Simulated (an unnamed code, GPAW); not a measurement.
# Dielectric function and optical constants of YFeS3 (model structure), part 2 of 3

Aim: the dielectric function of YFeS3 (model structure), and the optical constants that follow from it. The cell was made here by substitution or stacking, whether or not such a phase is known. It was built so: All La replaced by Y and O replaced by S in the Pm-3m structure of LaFeO3. The cell is first relaxed with the unnamed code.

GPAW 26.7.0; DFT, RPBE, plane-wave PAW (GPAW data sets), scalar-relativistic, RPA, optical limit.

So far: Starting point; Relaxation.

**3. Ground state**

The self-consistent density comes first; it also tells whether there is a gap, which decides the occupations and the need for a Drude term.

This step: DFT, RPBE, plane-wave PAW (GPAW data sets), scalar-relativistic, ground state (GPAW 26.7.0).

Contents of gs.py:

```python
from ase import Atoms
from ase.dft.bandgap import bandgap
from gpaw import GPAW, PW, FermiDirac

atoms = Atoms(['Y', 'Fe', 'S', 'S', 'S'],
              cell=[[4.55830719, 0.00000000, 0.00000000],
                    [0.00000000, 4.55830719, 0.00000000],
                    [0.00000000, 0.00000000, 4.55830719]],
              scaled_positions=[[0.00000000, 0.00000000, 0.00000000],
                                [0.50000000, 0.50000000, 0.50000000],
                                [0.50000000, 0.00000000, 0.50000000],
                                [0.00000000, 0.50000000, 0.50000000],
                                [0.50000000, 0.50000000, 1.00000000]],
              pbc=[True, True, True])
atoms.set_initial_magnetic_moments([0.0, 3.0, 0.0, 0.0, 0.0])
atoms.calc = GPAW(mode=PW(450), xc='RPBE', kpts={'size': (5, 5, 5), 'gamma': True},
                  occupations=FermiDirac(0.05), maxiter=150, txt='gs.txt')
print('energy (eV)', atoms.get_potential_energy())
print('Fermi level (eV)', atoms.calc.get_fermi_level())
print('valence electrons', atoms.calc.get_number_of_electrons())
print('gap (eV)', bandgap(atoms.calc, output=None)[0])
print('direct gap (eV)', bandgap(atoms.calc, direct=True, output=None)[0])
print('moments', atoms.get_magnetic_moments().round(3).tolist())
atoms.calc.write('gs.gpw')
```

Command:

```sh
$ OMP_NUM_THREADS=1 python gs.py
```

Numbers of over 12 decimals in the logs are rounded to 6 here.

What it wrote:

```text
__  _  _
 | _ |_)|_||  |
 |__||  | ||/\| - 26.7.0

Versions:
  Python: 3.12.14
  ASE:    3.29.0
  Numpy:  2.5.5
  Scipy:  1.18.1
  Libxc:  7.0.0

Input parameters:
  mode=PW(ecut=450.000000),
  kpts=MonkhorstPack(size=(5, 5, 5), gamma=True),
  maxiter=150,
  occupations=Occupations(name='fermi-dirac', width=0.05, fixmagmom=False),
  xc=XC(name='RPBE')

Diagonalizing LCAO Hamiltonian
Converting LCAO to pw mode
    .----------.
   /|          |
  / |          |
 *  |          |
 |  |          |
 | S|   Fe     |
 |  .--S-------.
 | /    S     /
 |/          /
 Y----------*

Atoms  # Å, Bohr magnetons
|   | symbol |        x |        y |        z |    initial magnetic moments |
| 0 |      Y | 0.000000 | 0.000000 | 0.000000 | ( 0.0000,  0.0000,  0.0000) |
| 1 |     Fe | 2.279154 | 2.279154 | 2.279154 | ( 0.0000,  0.0000,  3.0000) |
| 2 |      S | 2.279154 | 0.000000 | 2.279154 | ( 0.0000,  0.0000,  0.0000) |
| 3 |      S | 0.000000 | 2.279154 | 2.279154 | ( 0.0000,  0.0000,  0.0000) |
| 4 |      S | 2.279154 | 2.279154 | 4.558307 | ( 0.0000,  0.0000,  0.0000) |

Unit cell  # Å
| periodic |        x |        y |        z |  lengths |    angles |
|      yes | 4.558307 | 0.000000 | 0.000000 | 4.558307 | 90.000000 |
|      yes | 0.000000 | 4.558307 | 0.000000 | 4.558307 | 90.000000 |
|      yes | 0.000000 | 0.000000 | 4.558307 | 4.558307 | 90.000000 |

Number of symmetries: 48
Symmetry operations  # r_c * U_cc + t_c -> r_c
|    | kind |            matrix            |
|  0 |  E   |  1, 0, 0,  0, 1, 0,  0, 0, 1 |
|  1 |  σ   |  1, 0, 0,  0, 1, 0,  0, 0,-1 |
|  2 |  σ   |  1, 0, 0,  0, 0, 1,  0, 1, 0 |
|  3 |  C4  |  1, 0, 0,  0, 0, 1,  0,-1, 0 |
|  4 |  C4  |  1, 0, 0,  0, 0,-1,  0, 1, 0 |
|  5 |  σ   |  1, 0, 0,  0, 0,-1,  0,-1, 0 |
|  6 |  σ   |  1, 0, 0,  0,-1, 0,  0, 0, 1 |
|  7 |  C2  |  1, 0, 0,  0,-1, 0,  0, 0,-1 |
|  8 |  σ   |  0, 1, 0,  1, 0, 0,  0, 0, 1 |
|  9 |  C2  |  0, 1, 0,  1, 0, 0,  0, 0,-1 |
| 10 |  C3  |  0, 1, 0,  0, 0, 1,  1, 0, 0 |
| 11 |  S6  |  0, 1, 0,  0, 0, 1, -1, 0, 0 |
| 12 |  S6  |  0, 1, 0,  0, 0,-1,  1, 0, 0 |
| 13 |  C3  |  0, 1, 0,  0, 0,-1, -1, 0, 0 |
| 14 |  C4  |  0, 1, 0, -1, 0, 0,  0, 0, 1 |
| 15 |  S4  |  0, 1, 0, -1, 0, 0,  0, 0,-1 |
| 16 |  C3  |  0, 0, 1,  1, 0, 0,  0, 1, 0 |
| 17 |  S6  |  0, 0, 1,  1, 0, 0,  0,-1, 0 |
| 18 |  σ   |  0, 0, 1,  0, 1, 0,  1, 0, 0 |
| 19 |  C4  |  0, 0, 1,  0, 1, 0, -1, 0, 0 |
| 20 |  C2  |  0, 0, 1,  0,-1, 0,  1, 0, 0 |
| 21 |  S4  |  0, 0, 1,  0,-1, 0, -1, 0, 0 |
| 22 |  S6  |  0, 0, 1, -1, 0, 0,  0, 1, 0 |
| 23 |  C3  |  0, 0, 1, -1, 0, 0,  0,-1, 0 |
| 24 |  S6  |  0, 0,-1,  1, 0, 0,  0, 1, 0 |
| 25 |  C3  |  0, 0,-1,  1, 0, 0,  0,-1, 0 |
| 26 |  C4  |  0, 0,-1,  0, 1, 0,  1, 0, 0 |
| 27 |  σ   |  0, 0,-1,  0, 1, 0, -1, 0, 0 |
| 28 |  S4  |  0, 0,-1,  0,-1, 0,  1, 0, 0 |
| 29 |  C2  |  0, 0,-1,  0,-1, 0, -1, 0, 0 |
| 30 |  C3  |  0, 0,-1, -1, 0, 0,  0, 1, 0 |
| 31 |  S6  |  0, 0,-1, -1, 0, 0,  0,-1, 0 |
| 32 |  C4  |  0,-1, 0,  1, 0, 0,  0, 0, 1 |
| 33 |  S4  |  0,-1, 0,  1, 0, 0,  0, 0,-1 |
| 34 |  S6  |  0,-1, 0,  0, 0, 1,  1, 0, 0 |
| 35 |  C3  |  0,-1, 0,  0, 0, 1, -1, 0, 0 |
| 36 |  C3  |  0,-1, 0,  0, 0,-1,  1, 0, 0 |
| 37 |  S6  |  0,-1, 0,  0, 0,-1, -1, 0, 0 |
| 38 |  σ   |  0,-1, 0, -1, 0, 0,  0, 0, 1 |
| 39 |  C2  |  0,-1, 0, -1, 0, 0,  0, 0,-1 |
| 40 |  σ   | -1, 0, 0,  0, 1, 0,  0, 0, 1 |
| 41 |  C2  | -1, 0, 0,  0, 1, 0,  0, 0,-1 |
| 42 |  C2  | -1, 0, 0,  0, 0, 1,  0, 1, 0 |
| 43 |  S4  | -1, 0, 0,  0, 0, 1,  0,-1, 0 |
| 44 |  S4  | -1, 0, 0,  0, 0,-1,  0, 1, 0 |
| 45 |  C2  | -1, 0, 0,  0, 0,-1,  0,-1, 0 |
| 46 |  C2  | -1, 0, 0,  0,-1, 0,  0, 0, 1 |
| 47 |  i   | -1, 0, 0,  0,-1, 0,  0, 0,-1 |

BZ-sampling:
  Number of BZ points: 125
  Number of IBZ points: 10

  Monkhorst-Pack size: [5, 5, 5]
  Monkhorst-Pack shift: [0, 0, 0]

K-points  # in reciprocal-cell coordinates
|   |                                coordinates |     weight |
| 0 | (  0.00000000,   0.00000000,   0.00000000) | 0.00800000 |
| 1 | (  0.20000000,   0.00000000,   0.00000000) | 0.04800000 |
| 2 | (  0.20000000,   0.20000000,   0.00000000) | 0.09600000 |
| 3 | (  0.20000000,   0.20000000,   0.20000000) | 0.06400000 |
| 4 | (  0.40000000,   0.00000000,   0.00000000) | 0.04800000 |
| 5 | (  0.40000000,   0.20000000,   0.00000000) | 0.19200000 |
| 6 | (  0.40000000,   0.20000000,   0.20000000) | 0.19200000 |
| 7 | (  0.40000000,   0.40000000,   0.00000000) | 0.09600000 |
| 8 | (  0.40000000,   0.40000000,   0.20000000) | 0.19200000 |
| 9 | (  0.40000000,   0.40000000,   0.40000000) | 0.06400000 |

Plane wave coefficients: 2103
Cutoff: 450.000000 eV

Spin-components: 2 (collinear spins)
Bands:           28
Projectors:      27
Spin-degeneracy: 1
Datatype:        complex128

Parallelization:
  kpt:    1
  domain: 1
  band:   1

Density:
  Valence electrons: 37.0
  Components: 2
  Grid points: [24 24 24]
  Charge: 0.0  # |e|

Potential:
  Grid points: [24 24 24]

species:
  Y:
    name:    Yttrium
    id:
    Z:       39.0
    valence: 11
    core:    28
    charge:  0.0  # [|e|]
    compensation charges:
      type: gauss
      rc: 0.40  # [Å]
      lmax: 2
    cutoffs:
      filter: 2.39  # [Å]
      core: 1.70  # [Å]
    projectors
    | kind |    occ | energy [eV] | rcut [Å] |
    |   4s |  2.000 |     -47.999 |    1.328 |
    |   5s |  2.000 |      -4.056 |    1.328 |
    |   4p |  6.000 |     -27.950 |    1.318 |
    |   5p |  0.000 |      -1.450 |    1.318 |
    |   4d |  1.000 |      -2.487 |    1.286 |
    |    d |        |      24.724 |    1.286 |

    Using partial waves for Y as LCAO basis

  Fe:
    name:    Iron
    id:
    Z:       26.0
    valence: 8
    core:    18
    charge:  0.0  # [|e|]
    compensation charges:
      type: gauss
      rc: 0.33  # [Å]
      lmax: 2
    cutoffs:
      filter: 2.06  # [Å]
      core: 2.67  # [Å]
    projectors
    | kind |    occ | energy [eV] | rcut [Å] |
    |   4s |  2.000 |      -5.218 |    1.164 |
    |   4p |  0.000 |      -1.321 |    1.058 |
    |   3d |  6.000 |      -7.447 |    1.058 |
    |    s |        |      21.993 |    1.164 |
    |    p |        |      25.890 |    1.058 |
    |    d |        |      19.764 |    1.058 |

    Using partial waves for Fe as LCAO basis

  S:
    name:    Sulfur
    id:
    Z:       16.0
    valence: 6
    core:    10
    charge:  0.0  # [|e|]
    compensation charges:
      type: gauss
      rc: 0.24  # [Å]
      lmax: 2
    cutoffs:
      filter: 1.77  # [Å]
      core: 1.66  # [Å]
    projectors
    | kind |    occ | energy [eV] | rcut [Å] |
    |   3s |  2.000 |     -17.247 |    0.974 |
    |   3p |  4.000 |      -6.991 |    0.979 |
    |    s |        |       9.964 |    0.974 |
    |    p |        |      20.220 |    0.979 |
    |    d |        |       0.000 |    0.900 |

    Using partial waves for S as LCAO basis

Reference energy: -159307.387346  # eV

eigensolver:
  PPCG
  Converge bands: occupied
  niter=2

density mixing:
  MSR1-Mixer
  Pratt-step length: 0.05
  Maximum mixing coefficient: 0.75
  Old densities: 10
  SVD Regularization: 0.005
  Good broyden scale: 1.0
  Trust region scale: 1.0
  Backstep threshold: 4.0
  History deletion threshold: 6.0
  Fourier metric: weight=20.0, sigma=0.015

occupation numbers:
  Fermi-Dirac:
    width: 0.0500  # eV

poisson solver:
  ecut: 3600.000000  # eV

xc functional:
  name: RPBE with 2 nearest neighbor stencil

convergence criteria:
- Maximum [total energy] change in last 3 cyles: 0.0005 eV / valence electron
- Maximum integral of absolute [dens]ity change: 0.0001 electrons / valence electron
- Maximum integral of absolute [eigenst]ate change: 4e-08 eV^2 / valence electron
maximum number of iterations: 150

SCF iterations
|iter     |      energy | eigst |  dens |  magmom |
|iter:   1||  -28.820958 | +0.01 |       |  +3.0054|
|iter:   2||  -28.583456 | -1.50 | -1.03 |  +2.9982|
|iter:   3||  -28.124646 | -1.24 | -1.08 |  +2.9729|
|iter:   4||  -27.799676 | -1.42 | -1.08 |  +2.9048|
|iter:   5||  -27.763814 | -2.41 | -1.46 |  +2.8858|
|iter:   6||  -27.816986 | -2.47 | -1.57 |  +2.7930|
|iter:   7||  -27.815204 | -3.03 | -1.58 |  +2.6677|
|iter:   8||  -27.816631c| -3.37 | -1.94 |  +2.5564|
|iter:   9||  -27.819123c| -3.57 | -2.28 |  +2.4232|
|iter:  10||  -27.820149c| -4.00 | -2.52 |  +2.3059|
|iter:  11||  -27.820342c| -4.76 | -2.77 |  +2.2763|
|iter:  12||  -27.820364c| -5.76 | -3.24 |  +2.2780|
|iter:  13||  -27.820364c| -6.75 | -3.71 |  +2.2789|
|iter:  14||  -27.820364c| -7.28 | -4.07c|  +2.2787|
|iter:  15||  -27.820364c| -8.03c| -4.93c|  +2.2789|

Converged in 15 steps
Energy contributions relative to reference atoms: (reference = -159307.387346)

Energy contributions:
  Kinetic:          23.048184
  Coulomb:         -21.778919
  Zero:              0.115639
  External:          0.000000
  Xc:              -29.188900
  Entropy:          -0.032734
  Spinorbit:         0.000000
  ----------------------------
  Free energy:     -27.836731
  Extrapolated:    -27.820364

dipole moment: (-31.711535, -31.711535, -31.711535)  # |e|*Ang

Total magnetic moment: (0.000000, 0.000000, 2.278876)

Local magnetic moments
|        x |        y |        z |
| 0.000000 | 0.000000 | 0.012126 |  # Y    0
| 0.000000 | 0.000000 | 2.095956 |  # Fe   1
| 0.000000 | 0.000000 | 0.008574 |  # S    2
| 0.000000 | 0.000000 | 0.008574 |  # S    3
| 0.000000 | 0.000000 | 0.008574 |  # S    4

Fermi level: 7.870
Eigenvalues  # (at kpt = [0.000, 0.000, 0.000])
| band index |      eig [eV] | occ [0-1] |      eig [eV] | occ [0-1] |
|          0 |       -36.583 |     1.000 |       -36.575 |     1.000 |
|        ... |               |           |               |           |
|         13 |         5.780 |     1.000 |         6.638 |     1.000 |
|         14 |         5.780 |     1.000 |         6.638 |     1.000 |
|         15 |         5.956 |     1.000 |         6.638 |     1.000 |
|         16 |         5.956 |     1.000 |         7.079 |     1.000 |
|         17 |         5.956 |     1.000 |         7.079 |     1.000 |
|         18 |         7.073 |     1.000 |         7.079 |     1.000 |
|         19 |         7.073 |     1.000 |         7.425 |     1.000 |
|         20 |         7.073 |     1.000 |         7.425 |     1.000 |
|         21 |         8.647 |     0.000 |         8.852 |     0.000 |
|         22 |         8.647 |     0.000 |         8.852 |     0.000 |
|         23 |         8.779 |     0.000 |         8.963 |     0.000 |
|         24 |         9.255 |     0.000 |         9.456 |     0.000 |
|         25 |         9.255 |     0.000 |         9.456 |     0.000 |
|         26 |         9.255 |     0.000 |         9.456 |     0.000 |
|         27 |        12.934 |     0.000 |        13.355 |     0.000 |

No gap
No difference between direct/indirect transitions

--- standard output ---
energy (eV) -27.820364
Fermi level (eV) 7.869960
valence electrons 37.0
gap (eV) 0.0
direct gap (eV) 0.0
moments [0.012, 2.096, 0.009, 0.009, 0.009]
```

This step gave:

- energy: -27.82 eV
- Fermi energy: 7.870 eV
- electrons: 37
- site moments: 0.012, 2.096, 0.009, 0.009, 0.009 μB

There are states at the Fermi level within the smearing, so the occupations stay smeared and the carriers get a Drude term.

**4. Bands for the response**

At the fixed density, many empty bands are solved on the mesh of the response, since the spectrum sums over them.

This step: DFT, RPBE, plane-wave PAW (GPAW data sets), scalar-relativistic, bands at fixed density (GPAW 26.7.0).

Contents of nscf.py:

```python
from ase.dft.bandgap import bandgap
from gpaw import GPAW, FermiDirac

calc = GPAW('gs.gpw').fixed_density(kpts={'size': (8, 8, 8), 'gamma': True}, nbands=57, convergence={'bands': 51},
                                    occupations=FermiDirac(0.05), txt='nscf.txt')
print('gap (eV)', bandgap(calc, output=None)[0])
print('direct gap (eV)', bandgap(calc, direct=True, output=None)[0])
print('top band over the Fermi level (eV)', min(calc.get_eigenvalues(kpt=k)[50] for k in range(len(calc.get_ibz_k_points()))) - calc.get_fermi_level())
calc.write('full.gpw', mode='all')
```

Command:

```sh
$ OMP_NUM_THREADS=1 python nscf.py
```

What it wrote:

```text
Diagonalizing LCAO Hamiltonian
Converting LCAO to pw mode
convergence criteria:
- Maximum integral of absolute [eigenst]ate change: 4e-08 eV^2 / valence electron
maximum number of iterations: 150

SCF iterations
|iter     |      energy | eigst |  dens |  magmom |
|iter:   1||             | +3.06 |       |  +2.2789|
|iter:   2||             | +1.93 |       |  +2.2789|
|iter:   3||             | +0.97 |       |  +2.2789|
|iter:   4||             | -0.05 |       |  +2.2789|
|iter:   5||             | -0.85 |       |  +2.2789|
|iter:   6||             | -1.61 |       |  +2.2789|
|iter:   7||             | -2.25 |       |  +2.2789|
|iter:   8||             | -2.98 |       |  +2.2789|
|iter:   9||             | -3.64 |       |  +2.2789|
|iter:  10||             | -4.32 |       |  +2.2789|
|iter:  11||             | -4.96 |       |  +2.2789|
|iter:  12||             | -5.63 |       |  +2.2789|
|iter:  13||             | -6.28 |       |  +2.2789|
|iter:  14||             | -6.86 |       |  +2.2789|
|iter:  15||             | -7.25 |       |  +2.2789|
|iter:  16||             | -7.58c|       |  +2.2789|
SCF steps: 16
  __  _  _
 | _ |_)|_||  |
 |__||  | ||/\| - 26.7.0

Versions:
  Python: 3.12.14
  ASE:    3.29.0
  Numpy:  2.5.5
  Scipy:  1.18.1
  Libxc:  7.0.0

Input parameters:
  mode=PW(ecut=450.000000),
  convergence={'bands': 51},
  gpts=array([24, 24, 24]),
  kpts=MonkhorstPack(size=(8, 8, 8), gamma=True),
  maxiter=150,
  nbands=57,
  occupations=Occupations(name='fermi-dirac', width=0.05, fixmagmom=False),
  parallel={},
  xc=XC(name='RPBE')

--- standard output ---
gap (eV) 0.0
direct gap (eV) 0.0
top band over the Fermi level (eV) 18.043484
```

[end of part 2 of 3]

[Machine, clock and banner lines and Python warnings are left out of the logs.]

[Logs are printed without paths, hosts, clocks, repeated set-up lines and the standing remarks that a program may print on its own settings, such as how far it seeks lower states.]

[Hosts, paths, dates, database ids (printed as entryN), source tags and the programs' standing remarks are cut or masked in the printed files.]
